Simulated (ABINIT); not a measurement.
# Li2O (Fm-3m): G0W0 in ABINIT against the exchange cutoff, part 2 of 2

Wanted: the cheapest exchange cutoff that holds the gap of Li2O (Fm-3m).

ABINIT 10.8.3; LDA and many-body steps on it, plane waves. Known limits of the many-body steps: not at the basis limit; coarse k mesh.

So far. Step 2 (Screening, 4×4×4 mesh, 24 bands, screening to 130.6 eV): Local fields lower ε∞ by 8 %. On a Γ-centred mesh this coarse the value itself is usually too large, while a short band sum pulls it down.

## Step 5: 14.4 Ha

Level of this step: G0W0 on LDA, plane waves, norm-conserving pseudopotentials (ABINIT).

The self-energy is evaluated for the states that the input lists, and the levels follow from it, in one-shot runs by the linearised quasiparticle equation.

Contents of run.abi:

```
acell 3*1.0 Angstrom
rprim 
  0.000000000000 2.305000000000 2.305000000000
  2.305000000000 0.000000000000 2.305000000000
  2.305000000000 2.305000000000 0.000000000000
ntypat 2
znucl 3 8
natom 3
typat 1 1 2
xred 
  0.250000000000 0.250000000000 0.250000000000
  0.750000000000 0.750000000000 0.750000000000
  0.000000000000 0.000000000000 0.000000000000
pp_dirpath "pseudos"
pseudos "Li.upf, O.upf"
ecut 36
ngkpt 4 4 4
nshiftk 1
shiftk 0 0 0
kptopt 1
chksymbreak 0
istwfk *1
occopt 1
irdwfk 1
optdriver 4
nband 24
gwcalctyp 0
ecutsigx 14.4
symsigma 1
nkptgw 2
kptgw 
  0.0000000000 0.0000000000 0.0000000000
  0.5000000000 0.5000000000 0.0000000000
bdgw 
  4 10
  5 9
ecuteps 4.8
irdscr 1
ppmodel 1
indata_prefix "in"
outdata_prefix "out"
tmpdata_prefix "tmp"
```

Started as:

```console
> OMP_NUM_THREADS=1 mpirun -n 4 abinit run.abi > log
```

What it wrote:

```text
.Version 10.8.3 of ABINIT. v10.8.2 released Aug 2026.

 Symmetries : space group Fm -3 m (#225); Bravais cF (face-center cubic)
[... echo of the input left out ...]
== DATASET  1 ==================================================================
-   mpi_nproc: 4, omp_nthreads: 1 (-1 if OMP is not activated)

--- !DatasetInfo
iteration_state: {dtset: 1, }
dimensions: {natom: 3, nkpt: 8, mband: 24, nsppol: 1, nspinor: 1, nspden: 1, mpw: 1724, }
cutoff_energies: {ecut:  36.0, pawecutdg:  -1.0, }
[...]
Band     E0 <VxcDFT>   SigX SigC(E0)      Z dSigC/dE  Sig(E)    E-E0       E
[...]
8  13.891 -12.976  -5.836  -3.972   0.815  -0.227 -10.393   2.583  16.474
        9  13.891 -12.976  -5.836  -3.972   0.815  -0.227 -10.393   2.583  16.474

== END DATASET(S) ==============================================================
================================================================================

 -outvars: echo values of variables after computation  --------
           etotal      0.0000000000E+00
            nband          24
             nkpt           8
          spgroup         225
 [... the other variables as echoed above ...]

 Calculation completed.
```

Wall time 2 s (4 MPI ranks of Intel Xeon 6975P-C (Granite Rapids), shared host); peak memory 0.09 GiB.

This step gave:

* G0W0 gap on the points computed: 7.118 eV
* starting gap on the mesh: 4.840 eV
* k of the valence top: 0, 0, 0
* k of the conduction bottom: 0.5, 0.5, 0
* least direct G0W0 gap on the computed points: 7.615 eV

The gap on the mesh goes from 4.84 eV to 7.12 eV, a correction of +2.28 eV.

## Step 6: 25.2 Ha

Edit run.abi of step 5 so:

```diff
@@ -27,3 +27,3 @@
 gwcalctyp 0
-ecutsigx 14.4
+ecutsigx 25.2
 symsigma 1
```

What it wrote:

```text
.Version 10.8.3 of ABINIT. v10.8.2 released Aug 2026.

 Symmetries : space group Fm -3 m (#225); Bravais cF (face-center cubic)
[... echo of the input left out ...]
== DATASET  1 ==================================================================
-   mpi_nproc: 4, omp_nthreads: 1 (-1 if OMP is not activated)

--- !DatasetInfo
iteration_state: {dtset: 1, }
dimensions: {natom: 3, nkpt: 8, mband: 24, nsppol: 1, nspinor: 1, nspden: 1, mpw: 1724, }
cutoff_energies: {ecut:  36.0, pawecutdg:  -1.0, }
[...]
Band     E0 <VxcDFT>   SigX SigC(E0)      Z dSigC/dE  Sig(E)    E-E0       E
[...]
8  13.891 -12.976  -5.943  -3.972   0.815  -0.227 -10.481   2.495  16.386
        9  13.891 -12.976  -5.943  -3.972   0.815  -0.227 -10.481   2.495  16.386

== END DATASET(S) ==============================================================
================================================================================

 -outvars: echo values of variables after computation  --------
           etotal      0.0000000000E+00
            nband          24
             nkpt           8
          spgroup         225
 [... the other variables as echoed above ...]

 Calculation completed.
```

It took 2 s on 4 MPI ranks; peak memory 0.11 GiB.

This step gave:

- G0W0 gap on the points computed: 7.247 eV
- starting gap on the mesh: 4.840 eV
- k of the valence top: 0, 0, 0
- k of the conduction bottom: 0.5, 0.5, 0
- least direct G0W0 gap on the computed points: 7.699 eV

Against the run before, the gap moves by +0.129 eV.

## Step 7: 36 Ha

Edit run.abi of step 6 so:

```diff
@@ -27,3 +27,3 @@
 gwcalctyp 0
-ecutsigx 25.2
+ecutsigx 36
 symsigma 1
```

What it wrote:

```text
.Version 10.8.3 of ABINIT. v10.8.2 released Aug 2026.

 Symmetries : space group Fm -3 m (#225); Bravais cF (face-center cubic)
[... echo of the input left out ...]
== DATASET  1 ==================================================================
-   mpi_nproc: 4, omp_nthreads: 1 (-1 if OMP is not activated)

--- !DatasetInfo
iteration_state: {dtset: 1, }
dimensions: {natom: 3, nkpt: 8, mband: 24, nsppol: 1, nspinor: 1, nspden: 1, mpw: 1724, }
cutoff_energies: {ecut:  36.0, pawecutdg:  -1.0, }
[...]
Band     E0 <VxcDFT>   SigX SigC(E0)      Z dSigC/dE  Sig(E)    E-E0       E
[...]
8  13.891 -12.976  -5.959  -3.972   0.815  -0.227 -10.493   2.482  16.374
        9  13.891 -12.976  -5.959  -3.972   0.815  -0.227 -10.493   2.482  16.374

== END DATASET(S) ==============================================================
================================================================================

 -outvars: echo values of variables after computation  --------
           etotal      0.0000000000E+00
            nband          24
             nkpt           8
          spgroup         225
 [... the other variables as echoed above ...]

 Calculation completed.
```

Elapsed: 2.1 s, on 4 MPI ranks; peak memory 0.12 GiB; 7.4 s of CPU time.

This step gave:

- G0W0 gap on the points computed: 7.265 eV
- starting gap on the mesh: 4.840 eV
- k of the valence top: 0, 0, 0
- k of the conduction bottom: 0.5, 0.5, 0
- least direct G0W0 gap on the computed points: 7.712 eV

Against the run before, the gap moves by +0.018 eV.

## Step 8: The runs together

Times are wall times on 4 MPI ranks of Intel Xeon 6975P-C (Granite Rapids), shared host, good to a factor of about two. A run's time includes the screening step that it read.

| run | mesh | bands | screening cutoff (eV) | DFT gap (eV) | gap on the mesh (eV) | direct (eV) | ε∞ used | time |
| --- | --- | --- | --- | --- | --- | --- | --- | --- |
| 3.6 Ha | 4×4×4 | 24 | 130.6 | 4.840 | 5.754 | 6.983 | 2.82 | 4.7 s |
| 7.2 Ha | 4×4×4 | 24 | 130.6 | 4.840 | 6.735 | 7.418 | 2.82 | 4.8 s |
| 14.4 Ha | 4×4×4 | 24 | 130.6 | 4.840 | 7.118 | 7.615 | 2.82 | 4.8 s |
| 25.2 Ha | 4×4×4 | 24 | 130.6 | 4.840 | 7.247 | 7.699 | 2.82 | 4.8 s |
| 36 Ha | 4×4×4 | 24 | 130.6 | 4.840 | 7.265 | 7.712 | 2.82 | 4.9 s |

## Step 9: Results

```
3.6 Ha       : 5.754 eV
7.2 Ha       : 6.735 eV
14.4 Ha      : 7.118 eV
25.2 Ha      : 7.247 eV
36 Ha        : 7.265 eV
known limits : not at the basis limit; coarse k mesh
```

In words: The setting moved: exchange cutoff. From 3.6 Ha to 36 Ha the gap moves by +1.51 eV. The last step still moves it by +0.018 eV. Bands and screening cutoff are coupled, so a series along one setting does not show full convergence. Below the screening cutoff the correlation part is cut too. Bands and cutoff are finite, so the gap is not at the basis limit. The miss can reach some tenths of an eV and take either sign; the mesh is an error of its own. In the G0W0 runs levels were corrected at 2 k points alone, so a gap called «on the mesh» is the least over those, and an edge elsewhere would be missed. The 4×4×4 mesh is coarse for this cell, which bears on the long-range parts of exchange and screening.

[Paths, hosts, dates, memory and timing lines, banners, echoed tables and standing remarks are left out of the program output.]

[Logs are printed without paths, hosts, clocks, repeated set-up lines and the standing remarks that a program may print on its own settings, such as how far it seeks lower states.]

[Runs of the session that timed out or met a known fault of the program may be left out.]

[Hosts, paths, dates, database ids (printed as entryN), source tags and the programs' standing remarks are cut or masked in the printed files.]

[G0W0 gaps are taken among the corrected bands and points alone; a level outside them can change the order at an edge.]

[Where the unnamed code stands beside ABINIT at settings called matched, ABINIT's density can come from a denser mesh and the files from another edition; pairs whose starting gaps differed by over 0.03 eV were left out, so agreement reads better than it is.]
